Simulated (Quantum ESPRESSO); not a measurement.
# CaMn2P2: orders under uniaxial strain

Wanted: the trend of the moments of CaMn2P2 with uniaxial strain.

Method: PBEsol; plane waves with GBRV 1.5 PBEsol potentials, no spin-orbit coupling, in Quantum ESPRESSO 7.5.

## (1) Starting point

Symmetry: P-3m1, No. 164, trigonal system. The conventional cell has a = 3.795 Å, b = 3.795 Å, c = 6.782 Å, α = 90.00°, β = 90.00°, γ = 120.00°. Nearest to Ca lie 6 P at 2.91 Å. Nearest to Mn lie 4 P at 2.27 to 2.30 Å. P has 4 Mn at 2.27 to 2.30 Å and 3 Ca at 2.91 Å nearest. Farther neighbours are not listed.

The cell comes from Materials Project 2023-11-01, a database of computed structures, and need not be the stable phase.

## (2) Factor along z 0.94, ferro ++

Lengths along Cartesian z scale by the factor. Atoms keep their fractional places. Seeded atoms are those given a starting moment.

File pw.in:

```
&CONTROL
  calculation = 'scf'
  prefix = 'pwscf'
  outdir = './tmp'
  pseudo_dir = './pseudo'
  disk_io = 'nowf'
  tprnfor = .true.
  tstress = .true.
/
&SYSTEM
  ibrav = 0
  nat = 5
  ntyp = 3
  ecutwfc = 40
  ecutrho = 280
  nbnd = 38
  occupations = 'smearing'
  smearing = 'fd'
  degauss = 0.00734986
  nspin = 2
  starting_magnetization(1) = 0
  starting_magnetization(2) = 0.2333
  starting_magnetization(3) = 0
/
&ELECTRONS
  conv_thr = 1d-08
  electron_maxstep = 150
  mixing_beta = 0.3
/
ATOMIC_SPECIES
Ca     40.0780 ca_pbesol_v1.uspp.F.UPF
Mn     54.9380 mn_pbesol_v1.5.uspp.F.UPF
P      30.9738 p_pbesol_v1.5.uspp.F.UPF
CELL_PARAMETERS bohr
   7.1706691997    0.0000000000    0.0000000000
  -3.5853345998    6.2099816891    0.0000000000
   0.0000000000    0.0000000000   12.0467004789
ATOMIC_POSITIONS crystal
Ca      0.0000000000    0.0000000000    0.0000000000
Mn      0.3333333300    0.6666666700    0.6166500000
Mn      0.6666666700    0.3333333300    0.3833500000
P       0.6666666700    0.3333333300    0.7180050000
P       0.3333333300    0.6666666700    0.2819950000
K_POINTS automatic
8 8 4 0 0 0
```

Launch:

```console
OMP_NUM_THREADS=1 mpirun -n 2 pw.x -nk 2 -in pw.in > pw.out
```

Log:

```text
Program PWSCF v.7.5 starts

     Message from routine setup:
     using ibrav=0 with symmetry is DISCOURAGED, use correct ibrav instead

     K-points division:     npool     =       2
     Subspace diagonalization in iterative solution of the eigenvalue problem:

     bravais-lattice index     =            0
     lattice parameter (alat)  =       7.1707  a.u.
     unit-cell volume          =     536.4363 (a.u.)^3
     number of atoms/cell      =            5
     number of atomic types    =            3
     number of electrons       =        50.00
     number of Kohn-Sham states=           38
     kinetic-energy cutoff     =      40.0000  Ry
     charge density cutoff     =     280.0000  Ry
     scf convergence threshold =      1.0E-08
     mixing beta               =       0.3000
     number of iterations used =            8  plain     mixing
     Exchange-correlation= SLA  PW   PSX  PSC
                           (   1   4  10   8   0   0   0)

     celldm(1)=   7.170669  celldm(2)=   0.000000  celldm(3)=   0.000000
     celldm(4)=   0.000000  celldm(5)=   0.000000  celldm(6)=   0.000000

     crystal axes: (cart. coord. in units of alat)
               a(1) = (   1.000000   0.000000   0.000000 )
               a(2) = (  -0.500000   0.866025   0.000000 )
               a(3) = (   0.000000   0.000000   1.679997 )

     reciprocal axes: (cart. coord. in units 2 pi/alat)
               b(1) = (  1.000000  0.577350 -0.000000 )
               b(2) = (  0.000000  1.154701  0.000000 )
               b(3) = (  0.000000 -0.000000  0.595239 )

     PseudoPot. # 1 for Ca read from file:
     ca_pbesol_v1.uspp.F.UPF
     Pseudo is Ultrasoft + core correction, Zval = 10.0

     PseudoPot. # 2 for Mn read from file:
     mn_pbesol_v1.5.uspp.F.UPF
     Pseudo is Ultrasoft + core correction, Zval = 15.0

     PseudoPot. # 3 for P  read from file:
     p_pbesol_v1.5.uspp.F.UPF
     Pseudo is Ultrasoft + core correction, Zval =  5.0

     atomic species   valence    mass     pseudopotential
     Ca               10.00    40.07800     Ca( 1.00)
     Mn               15.00    54.93800     Mn( 1.00)
     P                 5.00    30.97380     P ( 1.00)

     Starting magnetic structure
     atomic species   magnetization
     Ca              0.000
     Mn              0.233
     P               0.000

     12 Sym. Ops., with inversion, found

   Cartesian axes

     site n.     atom                  positions (alat units)
         1        Ca     tau(   1) = (   0.0000000   0.0000000   0.0000000  )
         2        Mn     tau(   2) = (  -0.0000000   0.5773503   1.0359700  )
         3        Mn     tau(   3) = (   0.5000000   0.2886751   0.6440267  )
         4        P      tau(   4) = (   0.5000000   0.2886751   1.2062460  )
         5        P      tau(   5) = (  -0.0000000   0.5773503   0.4737507  )

     number of k points=    35  Fermi-Dirac smearing, width (Ry)=  0.0073
                       cart. coord. in units 2pi/alat
        k(    1) = (   0.0000000   0.0000000   0.0000000), wk =   0.0039062
        k(    2) = (   0.0000000   0.0000000   0.1488098), wk =   0.0078125
        k(    3) = (   0.0000000   0.0000000  -0.2976196), wk =   0.0039062
        k(    4) = (   0.0000000   0.1443376   0.0000000), wk =   0.0234375
        k(    5) = (   0.0000000   0.1443376   0.1488098), wk =   0.0234375
        [... 30 further k-points ...]

     Dense  grid:    42347 G-vectors     FFT dimensions: (  40,  40,  72)

     Smooth grid:    18379 G-vectors     FFT dimensions: (  30,  30,  50)

     Check: negative core charge=   -0.000032
     Generating pointlists ...
     new r_m :   0.3081 (alat units)  2.2091 (a.u.) for type    1
     new r_m :   0.2319 (alat units)  1.6630 (a.u.) for type    2
     new r_m :   0.2319 (alat units)  1.6630 (a.u.) for type    3

     Initial potential from superposition of free atoms

     starting charge      48.9944, renormalised to      50.0000
     Starting wfcs are   44 randomized atomic wfcs

     Self-consistent Calculation

     iteration #  1     ecut=    40.00 Ry     beta= 0.30
     Davidson diagonalization with overlap
     ethr =  1.00E-02,  avg # of iterations =  3.6

     total energy              =    -527.69414818 Ry
     estimated scf accuracy    <       1.96027742 Ry

     total magnetization       =     4.00 Bohr mag/cell
     absolute magnetization    =     4.49 Bohr mag/cell

     iteration #  2     ecut=    40.00 Ry     beta= 0.30
     Davidson diagonalization with overlap
     ethr =  3.92E-03,  avg # of iterations =  2.5

     total energy              =    -527.87524362 Ry
     estimated scf accuracy    <       2.34926239 Ry

     total magnetization       =     4.03 Bohr mag/cell
     absolute magnetization    =     4.59 Bohr mag/cell

     [... further iterations left out ...]

     iteration # 15     ecut=    40.00 Ry     beta= 0.30
     Davidson diagonalization with overlap
     ethr =  2.30E-11,  avg # of iterations =  4.5

     total energy              =    -528.21679868 Ry
     estimated scf accuracy    <       0.00000001 Ry

     total magnetization       =     3.10 Bohr mag/cell
     absolute magnetization    =     3.57 Bohr mag/cell

     iteration # 16     ecut=    40.00 Ry     beta= 0.30
     Davidson diagonalization with overlap
     ethr =  2.16E-11,  avg # of iterations =  1.5

     Magnetic moment per site  (integrated on atomic sphere of radius R)
     atom   1 (R=0.308)  charge=  8.3341  magn= -0.0117
     atom   2 (R=0.232)  charge= 12.5603  magn=  1.4695
     atom   3 (R=0.232)  charge= 12.5603  magn=  1.4695
     atom   4 (R=0.232)  charge=  2.3421  magn= -0.0592
     atom   5 (R=0.232)  charge=  2.3421  magn= -0.0592

     End of self-consistent calculation

     [... lines left out ...]
     the Fermi energy is    11.6742 ev

!    total energy              =    -528.21679869 Ry
     estimated scf accuracy    <          3.5E-09 Ry
     smearing contrib. (-TS)   =      -0.00878994 Ry
     internal energy E=F+TS    =    -528.20800875 Ry

     The total energy is F=E-TS. E is the sum of the following terms:
     one-electron contribution =    -326.32757213 Ry
     hartree contribution      =     183.16030912 Ry
     xc contribution           =     -76.52519395 Ry
     ewald contribution        =    -308.51555180 Ry

     total magnetization       =     3.10 Bohr mag/cell
     absolute magnetization    =     3.57 Bohr mag/cell

     convergence has been achieved in  16 iterations

     Forces acting on atoms (cartesian axes, Ry/au):

     atom    1 type  1   force =     0.00000000   -0.00000000    0.00000000
     atom    2 type  2   force =    -0.00000000    0.00000000    0.03906003
     atom    3 type  2   force =     0.00000000   -0.00000000   -0.03906003
     atom    4 type  3   force =     0.00000000    0.00000000    0.02030386
     atom    5 type  3   force =     0.00000000    0.00000000   -0.02030386

     Total force =     0.062256     Total SCF correction =     0.000132

     Computing stress (Cartesian axis) and pressure

          total   stress  (Ry/bohr**3)                   (kbar)     P=       19.76
  -0.00018267   0.00000000   0.00000000          -26.87        0.00        0.00
   0.00000000  -0.00018267   0.00000000            0.00      -26.87        0.00
   0.00000000   0.00000000   0.00076824            0.00        0.00      113.01

=------------------------------------------------------------------------------=
   JOB DONE.
=------------------------------------------------------------------------------=
```

It took 67 s on 2 MPI ranks of Intel Xeon 6975P-C (Granite Rapids), shared host; peak memory 0.39 GiB.

Spin moment in the atom's sphere by atom:

```tsv
atom	spin moment in the atom's sphere (μB)
Ca1	-0.01
Mn2	1.47
Mn3	1.47
P4	-0.06
P5	-0.06
```

This step gave:

- smearing term TS: 0.1196 eV
- pressure: 1.976 GPa
- magnetization: 3.1 μB
- absolute magnetization: 3.575 μB
- final state: ferromagnetic

## (3) Factor along z 0.94, antiferro +-

pw.in: that of step 2 with these lines changed.

```diff
@@ -12,6 +12,6 @@
   nat = 5
-  ntyp = 3
+  ntyp = 4
   ecutwfc = 40
   ecutrho = 280
-  nbnd = 38
+  nbnd = 34
   occupations = 'smearing'
@@ -22,3 +22,4 @@
   starting_magnetization(2) = 0.2333
-  starting_magnetization(3) = 0
+  starting_magnetization(3) = -0.2333
+  starting_magnetization(4) = 0
 /
@@ -31,3 +32,4 @@
 Ca     40.0780 ca_pbesol_v1.uspp.F.UPF
-Mn     54.9380 mn_pbesol_v1.5.uspp.F.UPF
+Mn1    54.9380 mn_pbesol_v1.5.uspp.F.UPF
+Mn2    54.9380 mn_pbesol_v1.5.uspp.F.UPF
 P      30.9738 p_pbesol_v1.5.uspp.F.UPF
@@ -39,4 +41,4 @@
 Ca      0.0000000000    0.0000000000    0.0000000000
-Mn      0.3333333300    0.6666666700    0.6166500000
-Mn      0.6666666700    0.3333333300    0.3833500000
+Mn1     0.3333333300    0.6666666700    0.6166500000
+Mn2     0.6666666700    0.3333333300    0.3833500000
 P       0.6666666700    0.3333333300    0.7180050000
```

Log:

```text
     [... lines left out ...]
Program PWSCF v.7.5 starts
     [... lines left out ...]
     number of atoms/cell      =            5
     [... lines left out ...]
     number of electrons       =        50.00
     number of Kohn-Sham states=           34
     kinetic-energy cutoff     =      40.0000  Ry
     charge density cutoff     =     280.0000  Ry
     scf convergence threshold =      1.0E-08
     [... lines left out ...]
      6 Sym. Ops. (no inversion) found
     [... lines left out ...]
     number of k points=    35  Fermi-Dirac smearing, width (Ry)=  0.0073
     [... lines left out ...]
     iteration # 18     ecut=    40.00 Ry     beta= 0.30
     [... lines left out ...]
     Magnetic moment per site  (integrated on atomic sphere of radius R)
     atom   1 (R=0.308)  charge=  8.3313  magn= -0.0000
     atom   2 (R=0.232)  charge= 12.5587  magn=  1.7998
     atom   3 (R=0.232)  charge= 12.5587  magn= -1.7997
     atom   4 (R=0.232)  charge=  2.3529  magn= -0.0200
     atom   5 (R=0.232)  charge=  2.3529  magn=  0.0199
     [... lines left out ...]
     the Fermi energy is    11.6538 ev
!    total energy              =    -528.21860103 Ry
     estimated scf accuracy    <          7.0E-09 Ry
     smearing contrib. (-TS)   =      -0.00889499 Ry
     [... lines left out ...]
     total magnetization       =     0.00 Bohr mag/cell
     absolute magnetization    =     4.37 Bohr mag/cell
     convergence has been achieved in  18 iterations
     [... lines left out ...]
     Total force =     0.047299     Total SCF correction =     0.000056
     [... lines left out ...]
          total   stress  (Ry/bohr**3)                   (kbar)     P=       46.50
     [... lines left out ...]
```

Wall time 82 s (2 MPI ranks); peak memory 0.39 GiB; 2.7 min of CPU time.

Spin moment in the atom's sphere by atom:

```tsv
atom	spin moment in the atom's sphere (μB)
Ca1	0.00
Mn2	1.80
Mn3	-1.80
P4	-0.02
P5	0.02
```

This step gave:

- smearing term TS: 0.1210 eV
- pressure: 4.650 GPa
- magnetization: 0 μB
- absolute magnetization: 4.374 μB
- final state: antiferromagnetic

## (4) Factor along z 0.94, no spin polarisation

File pw.in:

```
&CONTROL
  calculation = 'scf'
  prefix = 'pwscf'
  outdir = './tmp'
  pseudo_dir = './pseudo'
  disk_io = 'nowf'
  tprnfor = .true.
  tstress = .true.
/
&SYSTEM
  ibrav = 0
  nat = 5
  ntyp = 3
  ecutwfc = 40
  ecutrho = 280
  nbnd = 34
  occupations = 'smearing'
  smearing = 'fd'
  degauss = 0.00734986
/
&ELECTRONS
  conv_thr = 1d-08
  electron_maxstep = 150
  mixing_beta = 0.3
/
ATOMIC_SPECIES
Ca     40.0780 ca_pbesol_v1.uspp.F.UPF
Mn     54.9380 mn_pbesol_v1.5.uspp.F.UPF
P      30.9738 p_pbesol_v1.5.uspp.F.UPF
CELL_PARAMETERS bohr
   7.1706691997    0.0000000000    0.0000000000
  -3.5853345998    6.2099816891    0.0000000000
   0.0000000000    0.0000000000   12.0467004789
ATOMIC_POSITIONS crystal
Ca      0.0000000000    0.0000000000    0.0000000000
Mn      0.3333333300    0.6666666700    0.6166500000
Mn      0.6666666700    0.3333333300    0.3833500000
P       0.6666666700    0.3333333300    0.7180050000
P       0.3333333300    0.6666666700    0.2819950000
K_POINTS automatic
8 8 4 0 0 0
```

Log:

```text
     [... lines left out ...]
Program PWSCF v.7.5 starts
     [... lines left out ...]
     number of atoms/cell      =            5
     [... lines left out ...]
     number of electrons       =        50.00
     number of Kohn-Sham states=           34
     kinetic-energy cutoff     =      40.0000  Ry
     charge density cutoff     =     280.0000  Ry
     scf convergence threshold =      1.0E-08
     [... lines left out ...]
     12 Sym. Ops., with inversion, found
     [... lines left out ...]
     number of k points=    35  Fermi-Dirac smearing, width (Ry)=  0.0073
     [... lines left out ...]
     iteration # 12     ecut=    40.00 Ry     beta= 0.30
     [... lines left out ...]
     the Fermi energy is    11.5434 ev
!    total energy              =    -528.20561485 Ry
     estimated scf accuracy    <          4.2E-09 Ry
     smearing contrib. (-TS)   =      -0.01381679 Ry
     [... lines left out ...]
     convergence has been achieved in  12 iterations
     [... lines left out ...]
     Total force =     0.030262     Total SCF correction =     0.000222
     [... lines left out ...]
          total   stress  (Ry/bohr**3)                   (kbar)     P=      -15.69
     [... lines left out ...]
```

Run time: 29 s. Hardware: 2 MPI ranks; peak memory 0.31 GiB.

This step gave:

| Item | Value |
| --- | --- |
| smearing term TS | 0.1880 eV |
| pressure | -1.569 GPa |
| final state | non-magnetic (no spin polarisation) |

## (5) Factor along z 1.06, ferro ++

pw.in: that of step 4 with these lines changed.

```diff
@@ -15,3 +15,3 @@
   ecutrho = 280
-  nbnd = 34
+  nbnd = 38
   occupations = 'smearing'
@@ -19,2 +19,6 @@
   degauss = 0.00734986
+  nspin = 2
+  starting_magnetization(1) = 0
+  starting_magnetization(2) = 0.2333
+  starting_magnetization(3) = 0
 /
@@ -32,3 +36,3 @@
   -3.5853345998    6.2099816891    0.0000000000
-   0.0000000000    0.0000000000   12.0467004789
+   0.0000000000    0.0000000000   13.5845771358
 ATOMIC_POSITIONS crystal
```

Log:

```text
     [... lines left out ...]
Program PWSCF v.7.5 starts
     [... lines left out ...]
     number of atoms/cell      =            5
     [... lines left out ...]
     number of electrons       =        50.00
     number of Kohn-Sham states=           38
     kinetic-energy cutoff     =      40.0000  Ry
     charge density cutoff     =     280.0000  Ry
     scf convergence threshold =      1.0E-08
     [... lines left out ...]
     12 Sym. Ops., with inversion, found
     [... lines left out ...]
     number of k points=    35  Fermi-Dirac smearing, width (Ry)=  0.0073
     [... lines left out ...]
     iteration # 14     ecut=    40.00 Ry     beta= 0.30
     [... lines left out ...]
     Magnetic moment per site  (integrated on atomic sphere of radius R)
     atom   1 (R=0.324)  charge=  8.3806  magn=  0.0053
     atom   2 (R=0.251)  charge= 12.9026  magn=  2.0671
     atom   3 (R=0.251)  charge= 12.9026  magn=  2.0671
     atom   4 (R=0.251)  charge=  2.7464  magn= -0.0815
     atom   5 (R=0.251)  charge=  2.7464  magn= -0.0815
     [... lines left out ...]
     the Fermi energy is    10.2045 ev
!    total energy              =    -528.19858903 Ry
     estimated scf accuracy    <          8.2E-09 Ry
     smearing contrib. (-TS)   =      -0.00875410 Ry
     [... lines left out ...]
     total magnetization       =     4.31 Bohr mag/cell
     absolute magnetization    =     4.84 Bohr mag/cell
     convergence has been achieved in  14 iterations
     [... lines left out ...]
     Total force =     0.051561     Total SCF correction =     0.000308
     [... lines left out ...]
          total   stress  (Ry/bohr**3)                   (kbar)     P=      -90.25
     [... lines left out ...]
```

The job ended after 73 s (2 MPI ranks; peak memory 0.42 GiB; 2.4 min of CPU time).

Read from the output:

```yaml
smearing_term_ts: 0.1191 eV
pressure: -9.025 GPa
magnetization: 4.314 μB
absolute_magnetization: 4.843 μB
final_state: ferromagnetic
largest_moment: 2.067 μB
```

(Part 1 of 2 ends here.)

[Logs and program files are shortened in this print: banners, set-up blocks, solver, clock and traceback lines can be left out without a mark of their own.]

[Logs are printed without paths, hosts, clocks, repeated set-up lines and the standing remarks that a program may print on its own settings, such as how far it seeks lower states.]

[Hosts, paths, dates, database ids (printed as entryN), source tags and the programs' standing remarks are cut or masked in the printed files.]

[Where a cell is said to come from a database of computed structures, the database is the Materials Project.]
